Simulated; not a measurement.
**Effective band structure of Sr2CaWO6**

Wanted: the spectral function A(k,E) of Sr2CaWO6 along the parent's path.

Main program and level: unnamed code; DFT, LDA, plane-wave PAW, default files, scalar-relativistic, in the first sound run; inputs show where later runs differ.

### Step 1. Starting point

The structure is orthorhombic, space group Pmm2 (No. 25). The conventional cell has a = 5.908 Å, b = 8.375 Å, c = 5.966 Å, α = 90.00°, β = 90.00°, γ = 90.00°. W has 6 O at 1.95 Å nearest. W has 6 O at 1.93 to 1.96 Å nearest. Nearest to Sr lie 12 O at 2.81 to 3.09 Å. Nearest to Sr lie 12 O at 2.64 to 3.33 Å. Nearest to Ca lie 6 O at 2.23 to 2.27 Å. Nearest to Ca lie 6 O at 2.22 to 2.29 Å. Farther neighbours and most contacts between anions are not listed.

### Step 2. Effective bands

The supercell folds the bands of 2 small cells together. Projecting each state on the small cell's wave vectors undoes that and gives the initial-state part of what angle-resolved photoemission maps, without matrix elements.

The input, input.yaml:

```yaml
crystal:
  lattice:
    - [5.908429, 0.0, 0.0]
    - [0.0, 8.375125, 0.0]
    - [0.0, 0.0, 5.965679]
  atoms:
    - { symbol: W, position: [0.5, 0.5, 0.508553] }
    - { symbol: W, position: [0.0, 0.0, 0.031872] }
    - { symbol: Sr, position: [0.5, 0.75177, 0.009305] }
    - { symbol: Sr, position: [0.0, 0.745424, 0.483709] }
    - { symbol: Sr, position: [0.5, 0.24823, 0.009305] }
    - { symbol: Sr, position: [0.0, 0.254576, 0.483709] }
    - { symbol: Ca, position: [0.0, 0.5, 0.003101] }
    - { symbol: Ca, position: [0.5, 0.0, 0.527242] }
    - { symbol: O, position: [0.244858, 0.0, 0.817299] }
    - { symbol: O, position: [0.5, 0.267812, 0.515762] }
    - { symbol: O, position: [0.735648, 0.5, 0.73639] }
    - { symbol: O, position: [0.755142, 0.0, 0.817299] }
    - { symbol: O, position: [0.77723, 0.0, 0.276421] }
    - { symbol: O, position: [0.730824, 0.5, 0.274143] }
    - { symbol: O, position: [0.22277, 0.0, 0.276421] }
    - { symbol: O, position: [0.5, 0.732188, 0.515762] }
    - { symbol: O, position: [0.0, 0.767339, 0.041587] }
    - { symbol: O, position: [0.0, 0.232661, 0.041587] }
    - { symbol: O, position: [0.264352, 0.5, 0.73639] }
    - { symbol: O, position: [0.269176, 0.5, 0.274143] }
kpoints:
  mp_grid: { grid: [4, 4, 4] }
  band_path:
    path:
      - [0.0, 0.0, 0.0]
      - [0.5, 0.0, 0.0]
      - [0.5, 0.5, 0.0]
      - [0.0, 0.5, 0.0]
      - [0.0, 0.0, 0.0]
      - [0.0, 0.0, 0.5]
      - [0.5, 0.0, 0.5]
      - [0.5, 0.5, 0.5]
      - [0.0, 0.5, 0.5]
      - [0.0, 0.0, 0.5]
    npoints: 5
scf:
  occupations: { method: fermi_dirac, width: 0.02 }
  n_extra_bands: 16
hamiltonian:
  xc: lda
  pseudopotentials: { kind: paw }
output:
  forces: true
  stress: true
  dos:
    projected:
      site_lists:
        W: [0, 1]
        Sr: [2, 3, 4, 5]
        Ca: [6, 7]
        O: [8, 9, 10, 11, 12, 13, 14, 15, 16, 17, 18, 19]
    de: 0.05
    e_range: [-30, 12]
    nscf_kmesh: { grid: [6, 4, 6] }
  fatbands: true
  eigenstates:
    kpoints:
      - [0.0, 0.0, 0.0]
      - [0.0, 0.08319267, 0.0]
      - [0.0, 0.16638533, 0.0]
      - [0.0, 0.249578, 0.0]
      - [0.0, 0.33277067, 0.0]
      - [0.0, 0.41596333, 0.0]
      # [... 46 more points ...]
      - [0.08259933, -0.00168767, 0.08420767]
      - [0.04129967, -0.00168783, 0.04210383]
    e_range: [-7.0, 6.0]
    unfold: { supercell_matrix: [[0, 1, 0], [1, -1, 1], [1, 0, -1]] }
  write_density: true
  write_potential: true
  elf: true
  volumetric_format: npy
```

On the command line:

```
dft run input.yaml --threads 4 --pin off --max-ram 10240MiB --backend cpu --events-out ev --progress --plain --runs-dir out
```

Numbers of over 12 decimals in the logs are rounded to 6 here.

What it wrote:

```text
scf.n_extra_bands = 16 over 80 filled bands (N_el = 160.0): the run solves 96 bands
Engine: dft, x86_64-unknown-linux-gnu
Pseudopotentials: kind: paw
Pseudopotential: W, paw, valence charge 14, recommended cutoff 420 eV (normal), W.paw
Pseudopotential: Sr, paw, valence charge 10, recommended cutoff 420 eV (normal), Sr.paw
Pseudopotential: Ca, paw, valence charge 10, recommended cutoff 420 eV (normal), Ca.paw
Pseudopotential: O, paw, valence charge 6, recommended cutoff 420 eV (normal), O.paw
Functional definition: SPW92
  exchange = slater_x
  correlation = pw_c
Crystal: 20 atoms, lattice volume = 295.205 Å³
Basis set: ecut = 420 eV, 5767 PW (Γ)
Bands: 96, of which v1, the nominal top of the filled ones, is band 80 counted from 1 (79 counted from 0)
Symmetry: 4 space group operations
Space group: Pmm2 (ITA 25), of the structure as read, at distance tolerance 6.7e-5 Å
k-points: 27 of 64 (time reversal used)
Non-local potential: W, projectors of the file, l = 0: 3, l = 1: 2, l = 2: 2, l = 3: 1
Non-local potential: Sr, projectors of the file, l = 0: 3, l = 1: 2, l = 2: 2
Non-local potential: Ca, projectors of the file, l = 0: 3, l = 1: 2, l = 2: 2
Non-local potential: O, projectors of the file, l = 0: 2, l = 1: 2, l = 2: 1
PAW form: soft (Blöchl's): semilocal exchange-correlation on the pseudo side does not see the compensation charge
PAW frozen core: W, regenerated for the run's functional, and the local potential with it (the file was generated under x = pbe(κ = 0.804, μ = 0.219515), c = pbe(β = 0.066725))
PAW frozen core: Sr, regenerated for the run's functional, and the local potential with it (the file was generated under x = pbe(κ = 0.804, μ = 0.219515), c = pbe(β = 0.066725))
PAW frozen core: Ca, regenerated for the run's functional, and the local potential with it (the file was generated under x = pbe(κ = 0.804, μ = 0.219515), c = pbe(β = 0.066725))
PAW frozen core: O, regenerated for the run's functional, and the local potential with it (the file was generated under x = pbe(κ = 0.804, μ = 0.219515), c = pbe(β = 0.066725))
PAW one-centre angular grid: W, 590 points (default); XC on 64 Gauss nodes
PAW one-centre angular grid: Sr, 110 points (default); XC on 64 Gauss nodes
PAW one-centre angular grid: Ca, 110 points (default); XC on 64 Gauss nodes
PAW one-centre angular grid: O, 110 points (default); XC on 64 Gauss nodes
Initial density: superposition of atomic densities (neutral atoms: chi_scale 0, normalization atom), corrected by the library's trained network
Initial wavefunctions: pseudopotential atomic-orbital guess
Functional: x = slater, c = lda
SCF iter   1: F=—  HF=-44271.460054 eV  |F-HF|=—  |Δ(HF+E_count)|=         —  Δρ=1.73e-2  dr2=8.70e-1  ethr=1.77e-3  ⟨swp⟩=9.1  Hψ=13029  notcnv=0  defer=30
preconditioner: auto → Resta (q_TF=auto, 2.464 Å⁻¹)  ε∞=4.4  [insulator: Δε(μ)=2.250 eV  Ē_g=13.479 eV  σ=0.020 eV  W_gap=1.00  n_scr=66 (ndim 8)  ℏωp=24.8 eV  f_vac=0.009  D(μ)=0.00/eV (n_scr^D=0)  ε∞_Penn≈4.4]
SCF iter   2: F=—  HF=-44271.278911 eV  |F-HF|=—  |Δ(HF+E_count)|=   1.81e-1  Δρ=4.29e-3  dr2=5.29e-2  ethr=5.44e-4  ⟨swp⟩=2.1  Hψ=4129  notcnv=0  defer=261
SCF iter   3: F=—  HF=-44271.267364 eV  |F-HF|=—  |Δ(HF+E_count)|=   1.15e-2  Δρ=1.61e-3  dr2=5.34e-3  ethr=3.31e-5  ⟨swp⟩=2.2  Hψ=3462  notcnv=0  defer=267
SCF iter   4: F=—  HF=-44271.266064 eV  |F-HF|=—  |Δ(HF+E_count)|=   1.30e-3  Δρ=2.04e-4  dr2=9.85e-5  ethr=3.33e-6  ⟨swp⟩=2.0  Hψ=2895  notcnv=0  defer=267
SCF iter   5: F=—  HF=-44271.265726 eV  |F-HF|=—  |Δ(HF+E_count)|=   3.38e-4  Δρ=5.64e-5  dr2=9.77e-6  ethr=6.15e-8  ⟨swp⟩=2.0  Hψ=3940  notcnv=0  defer=267
SCF iter   6: F=—  HF=-44271.265726 eV  |F-HF|=—  |Δ(HF+E_count)|=   1.85e-7  Δρ=2.38e-5  dr2=1.48e-6  ethr=6.11e-9  ⟨swp⟩=2.0  Hψ=3772  notcnv=0  defer=267
SCF iter   7: F=-44271.265726 eV  HF=-44271.265726 eV  |F-HF|=1.81e-8  |Δ(HF+E_count)|=   2.06e-7  Δρ=3.61e-6  dr2=5.32e-8  ethr=6.25e-11  ⟨swp⟩=18.4  Hψ=24357  notcnv=0
SCF 1 converged in 7 iterations: F = -44271.265726 eV  dr2 = 5.32e-8
  greatest PAW one-centre occupation: 1.000 electrons in one spin orbital (limit 2), on the W atom at site 0 (counted from 0), in its partial waves of l = 0
NSCF: frozen V_eff on 46 k-points
NSCF: frozen V_eff on 48 k-points
[...]
SCF converged after 7 iterations
Free energy (F): -44271.265726 eV
Harris-Foulkes:  -44271.265726 eV  (|F-HF|=1.81e-8)
Internal energy: -44271.265726 eV  (E = F + TS)
E sigma→0 (E₀):  -44271.265726 eV
Fermi energy:    8.973481 eV
--- Per-component energies (eV) ---
  E_band       = -1070.386514
  E_kinetic    = 4507.364683
  E_local      = -10480.618921  (includes V_loc(G=0)·N_el)
  E_nonlocal   = 1558.371138
  E_hartree    = 3462.868835
  E_xc         = -2355.297842
  E_vxc        = -2581.881288  (∫ρ·V_xc dr)
  E_paw        = -30399.174841  (= ΣΔE_a)
  E_vpaw       = -999.387869  (= ΣTr[D̂ρ^β])
  E_aug_tail   = 0.029380  (compensation charges beyond the density's cutoff)
  E_ewald      = -10568.280395
  E_core_change = 3.472237  (= ΣΔE_core)
  E_smearing   = -0.000000  (= −TS)
  E_closure    = -0.000000  (closes the sum)
  Σ components = -44271.265726   (vs F -44271.265726, Δ=0.00e0)
--- Forces (eV/Å), atoms counted from 1 ---
  atom   1  W      0.00000000     0.00000000     0.06847235
  atom   2  W      0.00000000     0.00000000    -0.11163258
  atom   3  Sr     0.00000000     0.02876887    -0.00101937
  atom   4  Sr    -0.00000000    -0.03448787    -0.26637683
  atom   5  Sr     0.00000000    -0.02876887    -0.00101937
  atom   6  Sr    -0.00000000     0.03448787    -0.26637683
  atom   7  Ca     0.00000000     0.00000000     0.04890594
  atom   8  Ca     0.00000000     0.00000000     0.05344301
  atom   9  O     -0.68728368     0.00000000     0.69893306
  atom  10  O      0.00000000     0.89547642    -0.00571127
  atom  11  O     -0.64588246     0.00000000    -0.59721868
  atom  12  O      0.68728368     0.00000000     0.69893306
  atom  13  O      0.56307961     0.00000000    -0.58378393
  atom  14  O     -0.57679947     0.00000000     0.67406383
  atom  15  O     -0.56307961     0.00000000    -0.58378393
  atom  16  O      0.00000000    -0.89547642    -0.00571127
  atom  17  O      0.00000000     0.87519648     0.05149557
  atom  18  O     -0.00000000    -0.87519648     0.05149557
  atom  19  O      0.64588246     0.00000000    -0.59721868
  atom  20  O      0.57679947     0.00000000     0.67406383
  max |Σ_I F_I| component: 4.65e-5 eV/Å
--- Stress (GPa, compression-positive) ---
      -11.723268       0.000000       0.000000
        0.000000     -11.707804       0.000000
        0.000000       0.000000     -11.541471
  P = ⅓ Tr σ = -11.6575 GPa (-116.575 kbar)
--- Band table (eV; the first three rows and the last of 27) ---
  k-point 0: bands = [... 76 lower, 7.5901, 7.5913, 7.6331, 7.7107, 10.2641, 10.3788, 10.4149, 10.5141, ... 12 higher]
  k-point 1: bands = [... 76 lower, 7.4147, 7.4338, 7.5338, 7.5582, 10.5418, 10.5912, 10.6085, 10.7517, ... 12 higher]
  k-point 2: bands = [... 76 lower, 7.1838, 7.1853, 7.3370, 7.3786, 10.8632, 10.8871, 10.8917, 10.9517, ... 12 higher]
  k-point 26: bands = [... 76 lower, 7.1393, 7.1809, 7.2133, 7.2423, 10.8501, 10.8715, 10.8716, 10.9037, ... 12 higher]
```

It took 1.7 min on 4 threads of Intel Xeon Platinum 8375C at 2.90GHz (Ice Lake), shared host; peak memory 1.9 GiB; 6.8 min of CPU time.

Numbers from this step:

```
free energy                                    : -44271.2657 eV
Fermi energy                                   : 8.973 eV
symmetry operations                            : 4
pressure                                       : -11.66 GPa
gap on the k-mesh                              : 2.518 eV
zero of energy                                 : valence-band maximum
share of occupied states in no projected shell : 0.0139 of the occupied states in the window
gap on the path                                : 2.518 eV
least direct gap on the path                   : 2.553 eV
valence top on path                            : 0 eV
```

A(k,E), total over k along the path and E. Zero: valence-band maximum.

Ten even steps from '0' (0.0 eV⁻¹) to '9' (9.6 eV⁻¹), each cell a mean:
```
013212124455333100234455655421
432233321112322444324432000023
013310000000133100231000000000
221000000000001222210000000000
110000000000000111000000000000
000133333321000000000001111233
023200001123443211344443333200
321111110000001333200000000011
000000000000000000000000000000
000000000000000000000000000000
000000000000000000000000000000
000000000000000000000000000000
655322212122345565544222222221
554555445566545555556776544454
445666876654554444442001466778
100122222333211010013555433222
544544444433444555543333444544
000000000000000000001121000000
001233333333321000013443333333
998754345567779999997556765543
000022332100000000000000011223
000000000000000000000000000000
```
Columns: k along the path (Å⁻¹) from 0 to 3.36 (not evenly spaced); rows upwards: E (eV) from -5.44 to 6.62.

Electronic bands along the path, in eV, zero at the valence-band maximum; v1 is the highest filled band, c1 the lowest empty one:

| point | v4 | v3 | v2 | v1 | c1 | c2 | c3 | c4 |
| --- | --- | --- | --- | --- | --- | --- | --- | --- |
| Γ | -0.12 | -0.12 | -0.08 | 0.00 | 2.55 | 2.67 | 2.70 | 2.80 |
| 0.40 of the way | -0.25 | -0.19 | -0.16 | -0.15 | 2.74 | 2.79 | 2.86 | 2.99 |
| X | -0.57 | -0.48 | -0.47 | -0.38 | 3.14 | 3.14 | 3.21 | 3.27 |
| 0.40 of the way | -0.58 | -0.50 | -0.46 | -0.37 | 3.12 | 3.12 | 3.24 | 3.28 |
| S | -0.60 | -0.58 | -0.46 | -0.35 | 3.09 | 3.11 | 3.25 | 3.28 |
| 0.40 of the way | -0.57 | -0.51 | -0.34 | -0.25 | 2.98 | 3.06 | 3.22 | 3.25 |
| Y | -0.50 | -0.49 | -0.12 | -0.01 | 2.56 | 2.77 | 3.26 | 3.30 |
| 0.40 of the way | -0.29 | -0.25 | -0.12 | -0.01 | 2.56 | 2.78 | 2.96 | 2.96 |
| Γ | -0.12 | -0.12 | -0.08 | 0.00 | 2.55 | 2.67 | 2.70 | 2.80 |
| 0.40 of the way | -0.24 | -0.22 | -0.12 | -0.12 | 2.78 | 2.79 | 2.82 | 2.97 |
| Z | -0.53 | -0.53 | -0.37 | -0.33 | 3.15 | 3.18 | 3.18 | 3.24 |
| 0.60 of the way | -0.69 | -0.65 | -0.23 | -0.18 | 2.66 | 2.68 | 3.57 | 3.62 |
| U | -0.69 | -0.61 | -0.18 | -0.14 | 2.52 | 2.53 | 3.75 | 3.76 |
| 0.60 of the way | -0.80 | -0.72 | -0.30 | -0.27 | 2.79 | 2.81 | 3.50 | 3.52 |
| R | -0.57 | -0.53 | -0.50 | -0.47 | 3.14 | 3.16 | 3.16 | 3.19 |
| 0.40 of the way | -0.59 | -0.51 | -0.50 | -0.47 | 3.13 | 3.18 | 3.21 | 3.21 |
| T | -0.59 | -0.51 | -0.40 | -0.32 | 3.08 | 3.13 | 3.26 | 3.27 |
| 0.60 of the way | -0.58 | -0.48 | -0.40 | -0.32 | 3.12 | 3.15 | 3.21 | 3.26 |
| Z | -0.53 | -0.53 | -0.37 | -0.33 | 3.15 | 3.18 | 3.18 | 3.24 |

Of the projections kept (W s, W d, Sr s, Ca s, O s, O p, not projected), the largest for each band there; the rest of the weight can lie on other orbitals:

| point | v4 | v3 | v2 | v1 | c1 | c2 | c3 | c4 |
| --- | --- | --- | --- | --- | --- | --- | --- | --- |
| Γ | O p 0.99 | O p 0.99 | O p 0.99 | O p 0.99 | W d 0.59 | W d 0.54 | W d 0.54 | W d 0.55 |
| X | O p 0.97 | O p 0.97 | O p 0.97 | O p 0.98 | W d 0.57 | W d 0.58 | W d 0.56 | W d 0.56 |
| S | O p 0.96 | O p 0.96 | O p 0.98 | O p 0.99 | W d 0.60 | W d 0.59 | W d 0.56 | W d 0.55 |
| Y | O p 0.97 | O p 0.97 | O p 0.99 | O p 0.99 | W d 0.58 | W d 0.56 | W d 0.57 | W d 0.56 |
| Γ | O p 0.99 | O p 0.99 | O p 0.99 | O p 0.99 | W d 0.59 | W d 0.54 | W d 0.54 | W d 0.55 |
| Z | O p 0.97 | O p 0.98 | O p 0.97 | O p 0.98 | W d 0.58 | W d 0.57 | W d 0.58 | W d 0.57 |

Peaks of A(k,E) at the labelled points: for each region the eleven nearest the zero at most, each over 6 % of that point's highest, and the highest may be left out; weight and spread sum the levels within three half widths or 0.3 eV, so near peaks share levels. Peaks of the spectral function, the first 40 of 66 rows:

| point | weight on | E (eV) | A (1/eV) | weight near the peak | rms spread of levels (eV) |
| --- | --- | --- | --- | --- | --- |
| Γ | total | -4.3 | 8.425 | 5.888 | 0.105 |
| Γ | total | -4.16 | 14.87 | 5.817 | 0.092 |
| Γ | total | -4.06 | 19.76 | 5.817 | 0.092 |
| Γ | total | -2.26 | 18.03 | 3.022 | 0.017 |
| Γ | total | -1.48 | 1.243 | 0.428 | 0.158 |
| Γ | total | -1.1 | 13.38 | 2.912 | 0.056 |
| Γ | total | -0.52 | 14.71 | 2.953 | 0.062 |
| Γ | total | -0.1 | 13.44 | 2.921 | 0.046 |
| Γ | total | 2.68 | 11.78 | 2.924 | 0.069 |
| Γ | total | 2.78 | 7.013 | 2.924 | 0.069 |
| Γ | total | 4.1 | 6.286 | 0.97 | 0 |
| X | total | -2.24 | 11.98 | 2.978 | 0.05 |
| X | total | -1.7 | 7.094 | 2.844 | 0.103 |
| X | total | -1.48 | 13.33 | 4.572 | 0.155 |
| X | total | -1.34 | 8.915 | 4.981 | 0.153 |
| X | total | -1.24 | 8.068 | 4.981 | 0.153 |
| X | total | -1.12 | 9.183 | 3.088 | 0.1 |
| X | total | -0.74 | 7.523 | 2.047 | 0.07 |
| X | total | -0.68 | 8.032 | 2.047 | 0.07 |
| X | total | -0.12 | 5.016 | 1.079 | 0.056 |
| X | total | -0.02 | 3.119 | 1.079 | 0.056 |
| X | total | 2.56 | 4.9 | 1.076 | 0.104 |
| U | total | -2.46 | 7.684 | 2.975 | 0.118 |
| U | total | -2.38 | 7.077 | 2.975 | 0.118 |
| U | total | -2.2 | 7.134 | 2.975 | 0.118 |
| U | total | -1.76 | 6.815 | 2.01 | 0.109 |
| U | total | -1.58 | 6.895 | 3.049 | 0.144 |
| U | total | -1.44 | 8.63 | 3.864 | 0.152 |
| U | total | -1.22 | 12.13 | 4.169 | 0.175 |
| U | total | -0.96 | 9.32 | 4.802 | 0.164 |
| U | total | -0.86 | 12.35 | 3.132 | 0.085 |
| U | total | -0.3 | 4.087 | 1.095 | 0.06 |
| U | total | -0.18 | 4.235 | 1.095 | 0.06 |
| K | total | -2.46 | 6.319 | 2.993 | 0.115 |
| K | total | -2.34 | 7.164 | 2.993 | 0.115 |
| K | total | -2.2 | 7.231 | 2.546 | 0.099 |
| K | total | -1.76 | 6.153 | 2.168 | 0.105 |
| K | total | -1.56 | 7.888 | 3.31 | 0.158 |
| K | total | -1.4 | 7.47 | 3.884 | 0.165 |
| K | total | -1.2 | 8.452 | 4.257 | 0.179 |

Edge weights, by row:

| state (among the solved points) | E (eV) | k1 | k2 | k3 | weight |
| --- | --- | --- | --- | --- | --- |
| valence top | 0 | 0 | 0 | 0 | 0.641 |
| valence top | 0 | 0.5 | 0 | 0.5 | 0.359 |
| conduction bottom | 2.553 | 0.4576 | 0 | 0.4576 | 0.758 |
| conduction bottom | 2.553 | 0.9576 | 0 | 0.9576 | 0.242 |

The DOS has structure finer than the step of the table below, so its rows give means over 1 eV, whole bins alone (the curve runs from -19.9 to 6.09 eV). Peaks (eV: height): total -18.3: 88.7, -15.4: 50.3, -3.9: 39.6, -2.2: 47.7; O 2p -3.9: 25.2, -2.2: 43.9, -1.7: 22.8, -0.9: 30.0; W 5d -16.0: 2.04, -3.9: 11.9, 3.4: 8.74; Sr 4d* -2.2: 0.857, 3.3: 0.732; O 2s -18.3: 12.7, -16.0: 16.1, -15.8: 14.3, -14.8: 16.7.

* holds the states left over by the projection beside any projected weight of its own, shared among the starred shells. The DOS by E, zero at the valence-band maximum; means over each step; 7 of 14 lines; values in states/eV/cell:

| E (eV) | total | O 2p | W 5d | Sr 4d* | O 2s | Sr 5s | W 6p* |
| --- | --- | --- | --- | --- | --- | --- | --- |
| -19 | 0.175 | 0.00177 | 9.4e-4 | 0 | 0.0314 | 0.00357 | 3.0e-5 |
| -18 | 11.8 | 0.168 | 0.0967 | 0 | 1.78 | 0.127 | 0.00505 |
| -17 | 4.16 | 0.0695 | 0.0555 | 0 | 2.25 | 0.124 | 0.00245 |
| -16 | 20.5 | 0.183 | 1.06 | 0 | 9.41 | 0.125 | 0.0629 |
| -15 | 23.4 | 0.150 | 0.160 | 0 | 7.38 | 0.0892 | 0.0734 |
| -14 | 0 | 0 | 0 | 0 | 0 | 0 | 0 |
| -13 | 0 | 0 | 0 | 0 | 0 | 0 | 0 |
| -12 | 0 | 0 | 0 | 0 | 0 | 0 | 0 |
| -11 | 0 | 0 | 0 | 0 | 0 | 0 | 0 |
| -10 | 0 | 0 | 0 | 0 | 0 | 0 | 0 |
| -9 | 0 | 0 | 0 | 0 | 0 | 0 | 0 |
| -8 | 0 | 0 | 0 | 0 | 0 | 0 | 0 |
| -7 | 0 | 0 | 0 | 0 | 0 | 0 | 0 |
| -6 | 0 | 0 | 0 | 0 | 0 | 0 | 0 |
| -5 | 0.256 | 0.164 | 0.0633 | 0.00121 | 0.00576 | 0.00536 | 6.4e-4 |
| -4 | 23.1 | 15.1 | 6.01 | 0.150 | 0.632 | 0.278 | 0.0778 |
| -3 | 3.59 | 3.12 | 0.0620 | 0.0506 | 0.0673 | 0.114 | 0.0546 |
| -2 | 17.3 | 15.9 | 0.0670 | 0.351 | 0.106 | 0.253 | 0.280 |
| -1 | 22.1 | 20.9 | 0.108 | 0.312 | 0.0536 | 0.181 | 0.208 |
| 0 | 5.73 | 5.61 | 0.00543 | 0.0531 | 0.00340 | 0.00296 | 0.0276 |
| 1 | 0 | 0 | 0 | 0 | 0 | 0 | 0 |
| 2 | 0.00651 | 0.00124 | 0.00380 | 3.7e-4 | 0 | 7.3e-4 | 1.8e-4 |
| 3 | 9.73 | 2.76 | 5.52 | 0.472 | 0.0253 | 0.457 | 0.237 |
| 4 | 2.32 | 0.807 | 1.31 | 0.0642 | 0.0149 | 0.0524 | 0.0322 |
| 5 | 1.95 | 0.114 | 0.0358 | 0.490 | 0.176 | 0.546 | 0.246 |

Simulated valence spectra by photon energy, shown to 13 eV, since a deeper line would dwarf them at some energies; the 100 % can be that line's tail at the edge; this run's widths, added to any smearing of the DOS itself: Gaussian 0.3 eV, Lorentzian 0.05 eV. Table of intensity by binding energy, zero at the valence-band maximum; values in % of the maximum within 13 eV:

| binding energy (eV) | 21.2 eV | 60 eV | 250 eV | 1486.7 eV | 5414.7 eV |
| --- | --- | --- | --- | --- | --- |
| -1.0 | 0.298 | 0.379 | 0.405 | 0.0717 | 0.0472 |
| -0.5 | 0.613 | 0.785 | 0.824 | 0.112 | 0.0637 |
| 0.0 | 9.64 | 12.5 | 12.8 | 1.00 | 0.249 |
| 0.5 | 53.0 | 68.3 | 70.4 | 5.83 | 1.68 |
| 1.0 | 73.7 | 94.5 | 97.7 | 9.29 | 3.80 |
| 1.5 | 58.5 | 74.8 | 78.4 | 8.40 | 4.12 |
| 2.0 | 26.5 | 33.8 | 35.7 | 3.80 | 1.78 |
| 2.5 | 36.6 | 46.8 | 49.7 | 6.24 | 3.71 |
| 3.0 | 4.28 | 5.32 | 5.65 | 1.35 | 1.13 |
| 3.5 | 25.3 | 29.6 | 33.2 | 17.3 | 16.9 |
| 4.0 | 98.5 | 98.6 | 93.1 | 98.3 | 98.3 |
| 4.5 | 25.4 | 25.9 | 24.7 | 24.2 | 24.4 |
| 5.0 | 0.910 | 0.957 | 0.962 | 0.835 | 0.823 |
| 5.5 | 0.368 | 0.399 | 0.428 | 0.338 | 0.324 |
| 6.0 | 0.214 | 0.238 | 0.276 | 0.207 | 0.193 |
| 6.5 | 0.144 | 0.164 | 0.208 | 0.154 | 0.140 |
| 7.0 | 0.105 | 0.123 | 0.173 | 0.130 | 0.115 |
| 7.5 | 0.0802 | 0.0975 | 0.153 | 0.119 | 0.103 |
| 8.0 | 0.0638 | 0.0805 | 0.144 | 0.117 | 0.0985 |
| 8.5 | 0.0521 | 0.0688 | 0.141 | 0.120 | 0.0996 |
| 9.0 | 0.0435 | 0.0607 | 0.144 | 0.128 | 0.105 |
| 9.5 | 0.0369 | 0.0553 | 0.152 | 0.141 | 0.115 |
| 10.0 | 0.0318 | 0.0519 | 0.166 | 0.160 | 0.130 |
| 10.5 | 0.0277 | 0.0505 | 0.188 | 0.188 | 0.152 |
| 11.0 | 0.0243 | 0.0511 | 0.219 | 0.226 | 0.183 |
| 11.5 | - | 0.0541 | 0.266 | 0.282 | 0.228 |
| 12.0 | - | 0.0606 | 0.336 | 0.366 | 0.296 |
| 12.5 | - | 0.0728 | 0.448 | 0.500 | 0.406 |

[end of part 1 of 3]

[Logs are printed without paths, hosts, clocks, repeated set-up lines and the standing remarks that a program may print on its own settings, such as how far it seeks lower states.]

[Hosts, paths, dates, database ids (printed as entryN), source tags and the programs' standing remarks are cut or masked in the printed files.]

[Maps of the electrostatic potential energy from the program leave out the sawtooth potential of an applied field or a dipole correction, so their vacuum need not be flat; work functions include it.]
